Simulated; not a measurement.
# SiC (P6_3mc): V_C (site 1), q = −2, part 2 of 2

Wanted: the geometry of V_C (site 1) at charge −2 in SiC (P6_3mc), and the states that it brings. We take a cell of 108 host atoms with 1 C taken out.

Plane-wave PAW DFT, r2SCAN; relaxation and single points of a defect supercell at fixed charge in a uniform background.

So far: Set-up; Relaxation, r2SCAN.

**3. Single point on the relaxed structure**

Level of this step: plane-wave PAW DFT, r2SCAN; single point of a charged defect supercell on the structure relaxed with r2SCAN; PAW set soft_1.

Defect states can disperse in a cell of this size, so the energy is taken again at a 2×2×2 shifted mesh, on the relaxed structure. This run also reports how far each state near the gap is spread, and the spin density at the nuclei.

The sampling is now a 2×2×2 shifted mesh.

qm2_M2.point/input.yaml reads:

```yaml
crystal:
  checkpoint: "../qm2_M2.relax.run"
  host: checkpoint
total_charge: -2
basis:
  ecutwfc: 500
  xc_grid: 2
hamiltonian:
  xc: r2scan
  pseudopotentials: { kind: paw, paw: { folder: soft_1 } }
kpoints:
  mp_grid: { grid: [2, 2, 2], shift: [0.5, 0.5, 0.5] }
magnetization:
  spin_polarized: true
  initial_magnetization: 2
  spin_locking: { lock_magnetization: hard }
scf:
  occupations: { method: fermi_dirac, width: 0.01 }
  max_iter: 80
output:
  forces: true
  eigenvalues: true
  charged_corrections:
    epsilon: [7.09, 7.09, 7.35]
    static_epsilon: [10.43, 10.43, 10.95]
    defect_position: [0.555556, 0.444444, 0.541528]
  eigenstates: { localisation: true }
  populations: true
  efg: {}
checkpoint:
  read: "../qm2_M2.relax.run"
  write: "../qm2_M2.point.run"
  compress: false
  write_wavefunctions: false
  write_every: 100000
```

The run is started by

```bash
> dft run input.yaml --threads 4 --pin off --max-ram 15073MiB --backend cpu --events-out ev --progress --plain --runs-dir out
```

Numbers of over 12 decimals in the logs are rounded to 6 here.

Log:

```text
[...]
crystal.checkpoint: the structure is that of <dir>, a `relax` run, at its step 7: its result, under r2scan at a charge of -2 e; 107 atoms read, 0 with a starting moment; crystal.structure_sha256 for this input is
[...]
Crystal: 107 atoms, lattice volume = 1167.076 Å³
Basis set: ecut = 500 eV, 29623 PW (Γ), exchange–correlation on 144×144×240 points (8 copies of the dense FFT grid, shifted against one another)
Bands: 323, of which v1, the nominal top of the filled ones, is band 215 counted from 1 (214 counted from 0)
Symmetry: 1 space group operations
[...]
k-points: 4 of 8 (time reversal used)
[...]
Stability of the state it starts from, as read at its close in the collinear treatment: not read, because the mixer in use, unlike msr1, does not test its closes by its own steps (another_mixer); its run was given moments
Starting moments: Σ|m| = 2 μB on 107 of 107 sites; this step starts from the density that it was given
[...]
SCF iter  11: F=-47851.783468 eV  HF=-47851.783468 eV  |F-HF|=1.78e-9  |Δ(HF+E_count)|=   4.81e-9  Δρ=5.32e-7 (↑5.07e-7 ↓5.32e-7)  dr2=9.65e-9  dr2_τ=3.50e-11  dr2_m=2.11e-10  M=2.000 μB ∫|m|=2.191 μB  ethr=7.65e-12  ⟨swp⟩=3.4  Hψ=5700  notcnv=0
SCF 1 converged in 11 iterations: F = -47851.783468 eV  dr2 = 9.65e-9
[...]
this state was not tested for a lower state beside it, because the mixer in use, unlike msr1, does not test its closes by its own steps (another_mixer; see scf.mixing.algorithm and scf.lower_state_search)
SCF converged after 11 iterations
Magnetization: 2.0000 μB (216.0000 up, 214.0000 down)
Absolute magnetization: 2.1967 μB (∫|ρ↑−ρ↓|, with the PAW one-centre terms)
[...]
Per-site moments (μB) at R_I (Å): [(8.912644219237633e-5, 0.785516), (0.00119727, 0.778141), (0.000528415, 0.784249), [... 104 left out ...]
Free energy (F): -47851.783468 eV
[...]
Internal energy: -47851.783468 eV  (E = F + TS)
E sigma→0 (E₀):  -47851.783468 eV
Fermi energy:    11.068098 (↑ 11.071653, ↓ 10.961166) eV
[...]
--- Forces (eV/Å), atoms counted from 1 ---
  atom   1  Si     0.04418291    -0.01839745     0.04295438
  atom   2  Si    -0.01549744     0.01350731    -0.00252325
  [... 20 atoms left out ...]
  atom  23  C     -0.00758203     0.03528559    -0.05022425
  [... 21 atoms left out ...]
  atom  45  C     -0.04229364    -0.03730983    -0.03155600
  [... 1 atom left out ...]
  atom  47  C     -0.04870264    -0.03888842     0.00634505
  [... 3 atoms left out ...]
  atom  51  Si    -0.08869873    -0.01737160     0.10370055
  [... 1 atom left out ...]
  atom  53  Si    -0.09627277     0.03117268    -0.08341480
  [... 34 atoms left out ...]
  atom  88  Si     0.07433543     0.01991207    -0.09312209
  [... 2 atoms left out ...]
  atom  91  C      0.14939208    -0.06059535    -0.09162492
  [... 2 atoms left out ...]
  atom  94  C      0.01717290     0.03183854     0.00432622
  [... 5 atoms left out ...]
  atom 100  Si    -0.05301812     0.06007525    -0.05418275
  [... 2 atoms left out ...]
  atom 103  C      0.03891058    -0.02770309    -0.01743848
  [... 4 atoms left out ...]
  max |Σ_I F_I| component: 8.22e-2 eV/Å
--- PAW observables at the nuclei: V_zz in 10²¹ V/m², potentials from the cell's mean, atoms counted from 1 ---
  [... 44 lines on atoms farther from the defect left out ...]
  atom  23  C  V_zz =    +0.538712   η = 0.3736   by run symmetry: allowed
            electrostatic potential = -417.725928 V   contact ρ = 865.871343 e/Å³   contact ρ_s (e/Å³): all electrons +0.477029, valence +0.502980
  [... 42 lines on atoms farther from the defect left out ...]
  atom  45  C  V_zz =    +0.539082   η = 0.2168   by run symmetry: allowed
[...]
atom  47  C  V_zz =    -0.216921   η = 0.6126   by run symmetry: allowed
[...]
atom  51  Si V_zz =    -2.084865   η = 0.6746   by run symmetry: allowed
[...]
atom  53  Si V_zz =    -1.901688   η = 0.6228   by run symmetry: allowed
[...]
atom  88  Si V_zz =    -1.327659   η = 0.8479   by run symmetry: allowed
[...]
atom  91  C  V_zz =    +0.284973   η = 0.4223   by run symmetry: allowed
[...]
atom  94  C  V_zz =    +0.513842   η = 0.4190   by run symmetry: allowed
[...]
atom 100  Si V_zz =    +1.683752   η = 0.8761   by run symmetry: allowed
[...]
atom 103  C  V_zz =    +0.633323   η = 0.1708   by run symmetry: allowed
[...]
F Makov-Payne    = n/a  (the rows are of the electrons' constant alone; dft place-levels tells what screens the charge)
[...]
--- Band table (eV; the first three rows and the last of 8) ---
[...]
[... further k-points left out ...]
--- Löwdin populations: 107 sites ---
  site symbol       q [e]    m [muB]
     0     Si      2.9758     0.0002
     1     Si      2.9741     0.0048
  [... 20 atoms left out ...]
    22      C      4.9288     0.0666
  [... 21 atoms left out ...]
    44      C      4.9258     0.0612
  [... 1 atom left out ...]
    46      C      4.9438     0.0372
  [... 3 atoms left out ...]
    50     Si      3.4398     0.2714
  [... 1 atom left out ...]
    52     Si      3.4363     0.3047
  [... 34 atoms left out ...]
    87     Si      3.4251     0.3332
  [... 2 atoms left out ...]
    90      C      4.9490     0.0194
  [... 2 atoms left out ...]
    93      C      4.9308     0.0689
  [... 5 atoms left out ...]
    99     Si      3.4248     0.3250
  [... 2 atoms left out ...]
   102      C      4.9369     0.0496
  [... 4 atoms left out ...]
  spilling = 0.010346 (of n_electrons = 430.000000)
```

Run time: 7.2 min. Hardware: 4 threads of Arm Neoverse V2, shared host; peak memory 9.4 GiB; 27 min of CPU time.

Under r2SCAN at a 2×2×2 shifted mesh the largest force component on this structure is 0.15 eV/Å, so it isn't at rest in these settings.

States next to the filling edge at the first k-point, on the run's own zero (eigenstates.tsv). The participation number counts the atoms that a state is spread over, of 107; bands count from 0.

```
spin  band  energy (eV)  occupation  participation  largest share on  share
down   208        8.154        1.00           62.9              C103   0.04
down   209        8.254        1.00           62.1               C57   0.05
down   210        8.275        1.00           74.2               C70   0.03
down   211        8.376        1.00           55.6               C11   0.04
down   212        8.460        1.00           76.3              C106   0.02
down   213       10.334        1.00           13.0              Si53   0.15
down   214       11.447        0.00           66.6              Si53   0.05
down   215       11.498        0.00           59.8              Si88   0.06
down   216       11.620        0.00           58.2              Si88   0.06
down   217       11.758        0.00           46.6             Si100   0.08
down   218       11.976        0.00           60.8              Si88   0.05
  up   210        8.251        1.00           75.2               C47   0.03
  up   211        8.346        1.00           57.5               C11   0.04
  up   212        8.433        1.00           77.4               C32   0.02
  up   213       10.091        1.00           11.4              Si53   0.19
  up   214       10.565        1.00           12.3              Si88   0.19
  up   215       10.654        1.00           14.1             Si100   0.14
  up   216       11.519        0.00           74.8               Si4   0.02
  up   217       11.588        0.00           72.9              Si16   0.02
  up   218       11.818        0.00           75.8              Si51   0.03
  up   219       11.974        0.00           71.4              Si27   0.03
  up   220       12.134        0.00           93.3              Si99   0.02
```

Under r2SCAN at the first k-point of a 2×2×2 shifted mesh, the highest filled state is spin up, spread over 14 of 107 atoms, and the lowest empty one, 0.79 eV above it, is spin down, spread over 67 of 107 atoms.

Valence electrons by atom (Löwdin), nearest atoms first, with the excess over far atoms of the same element, which can also hold differences between inequivalent host sites (the log counts sites from 0):

```
 atom  distance from the centre (Å)  electrons  excess
Si100                          1.74      3.425   0.438
 Si51                          1.74      3.440   0.453
 Si88                          1.75      3.425   0.438
 Si53                          1.78      3.436   0.450
  C45                          3.08      4.926  -0.032
  C94                          3.09      4.931  -0.027
 C103                          3.10      4.937  -0.021
  C23                          3.11      4.929  -0.029
```

The largest moments in the atoms' spheres: Si88 0.08, Si100 0.08, Si53 0.07, Si51 0.07, C94 0.05, C23 0.05 μB.

Isotropic hyperfine couplings from the contact spin densities (Fermi contact term with core polarisation, no dipolar part), the largest:

```
 atom  isotope  distance from the centre (Å)  contact spin density (e/Å³)  A (MHz)
Si100     29Si                          1.74                         3.58   -235.8
 Si88     29Si                          1.75                         3.29   -216.5
 Si53     29Si                          1.78                         2.86   -188.3
 Si51     29Si                          1.74                         2.56   -168.8
  C94      13C                          3.09                        0.517     43.1
  C23      13C                          3.11                        0.477     39.7
  C45      13C                          3.08                        0.428     35.7
 C103      13C                          3.10                        0.394     32.8
 Si17     29Si                          4.80                        0.470    -31.0
  C47      13C                          3.14                        0.225     18.7
```

From the caveats of place-levels on the r2SCAN run of this state at a 2×2×2 shifted mesh, each cut to its opening words:

- charge −2 (2 μB): it parts from the run at its places by a charge that spreads by about 1.4 Å along one vector (1.4 Å or more is wide), by its potential at epsilon [7.09, 7.09, [...]
- charge −2 (2 μB): a band-filling correction moves a carrier to the host's band edge, which changes its energy by -0.035 eV
- charge −2 (2 μB): flagged: stability check not made

**4. What came out**

```json
{
 "charge": "−2",
 "total moment": "2.00 μB, locked in the input",
 "energy gained in the first finished relaxation of this state as set up": "3.67 eV, from the randomly displaced start",
 "largest displacement from the ideal sites": "0.22 Å",
 "atoms nearest to the centre": "Si 1.74, Si 1.74, Si 1.75, Si 1.78, C 3.08, C 3.09, C 3.10, C 3.11, C 3.14, C 3.15, C 3.15, C 3.15, C 3.15, C 3.15 Å",
 "highest filled state at the first k-point": "spin up, spread over 14 of 107 atoms",
 "lowest empty state at the first k-point": "0.79 eV above it, spin down, spread over 67 of 107 atoms"
}
```

At charge −2 the cell relaxes by 3.67 eV from its start (a figure that depends in part on that start) in its first finished relaxation; after the last one (r2SCAN) atoms stand up to 0.22 Å from the ideal sites; at the first k-point the highest filled state is spread over 14 of 107 atoms and the lowest empty one lies 0.79 eV above it. place-levels (r2SCAN) holds charge −2 at 2 μB (lowest) and 0 μB (0.05 eV over the lowest), and puts (−1/−2) at 2.65 eV (with band filling) above the valence top, with a gap of 2.37 eV. The energy fell by 3.674 eV from the randomly displaced start; against the sites as typed, Si100 ends farthest off, by 0.22 Å, once the mean shift is taken out. Against a neutral run at the same places, place-levels reads the difference in charge as wide (1.42 Å where it is widest against the cell, wide from 1.41 Å); the carrier so read can be that of either run. Under r2SCAN at a 2×2×2 shifted mesh, the place-levels run that reads this state adds a band-filling term of -0.04 eV, which it does where it finds carriers beyond a band edge of the host. Limits: r2SCAN makes the gap too small and tends to spread out bound carriers; force components of up to 0.15 eV/Å remain in a run at the final settings.

[Logs are printed without paths, hosts, clocks, repeated set-up lines and the standing remarks that a program may print on its own settings, such as how far it seeks lower states.]

[Hosts, paths, dates, database ids (printed as entryN), source tags and the programs' standing remarks are cut or masked in the printed files.]

[A defect's name tells the site on which it was built; relaxed atoms can leave that site.]

[For some hosts the program warned that the k-mesh of the response run may be too coarse for force constants and the static dielectric constant; such warnings are not shown here.]
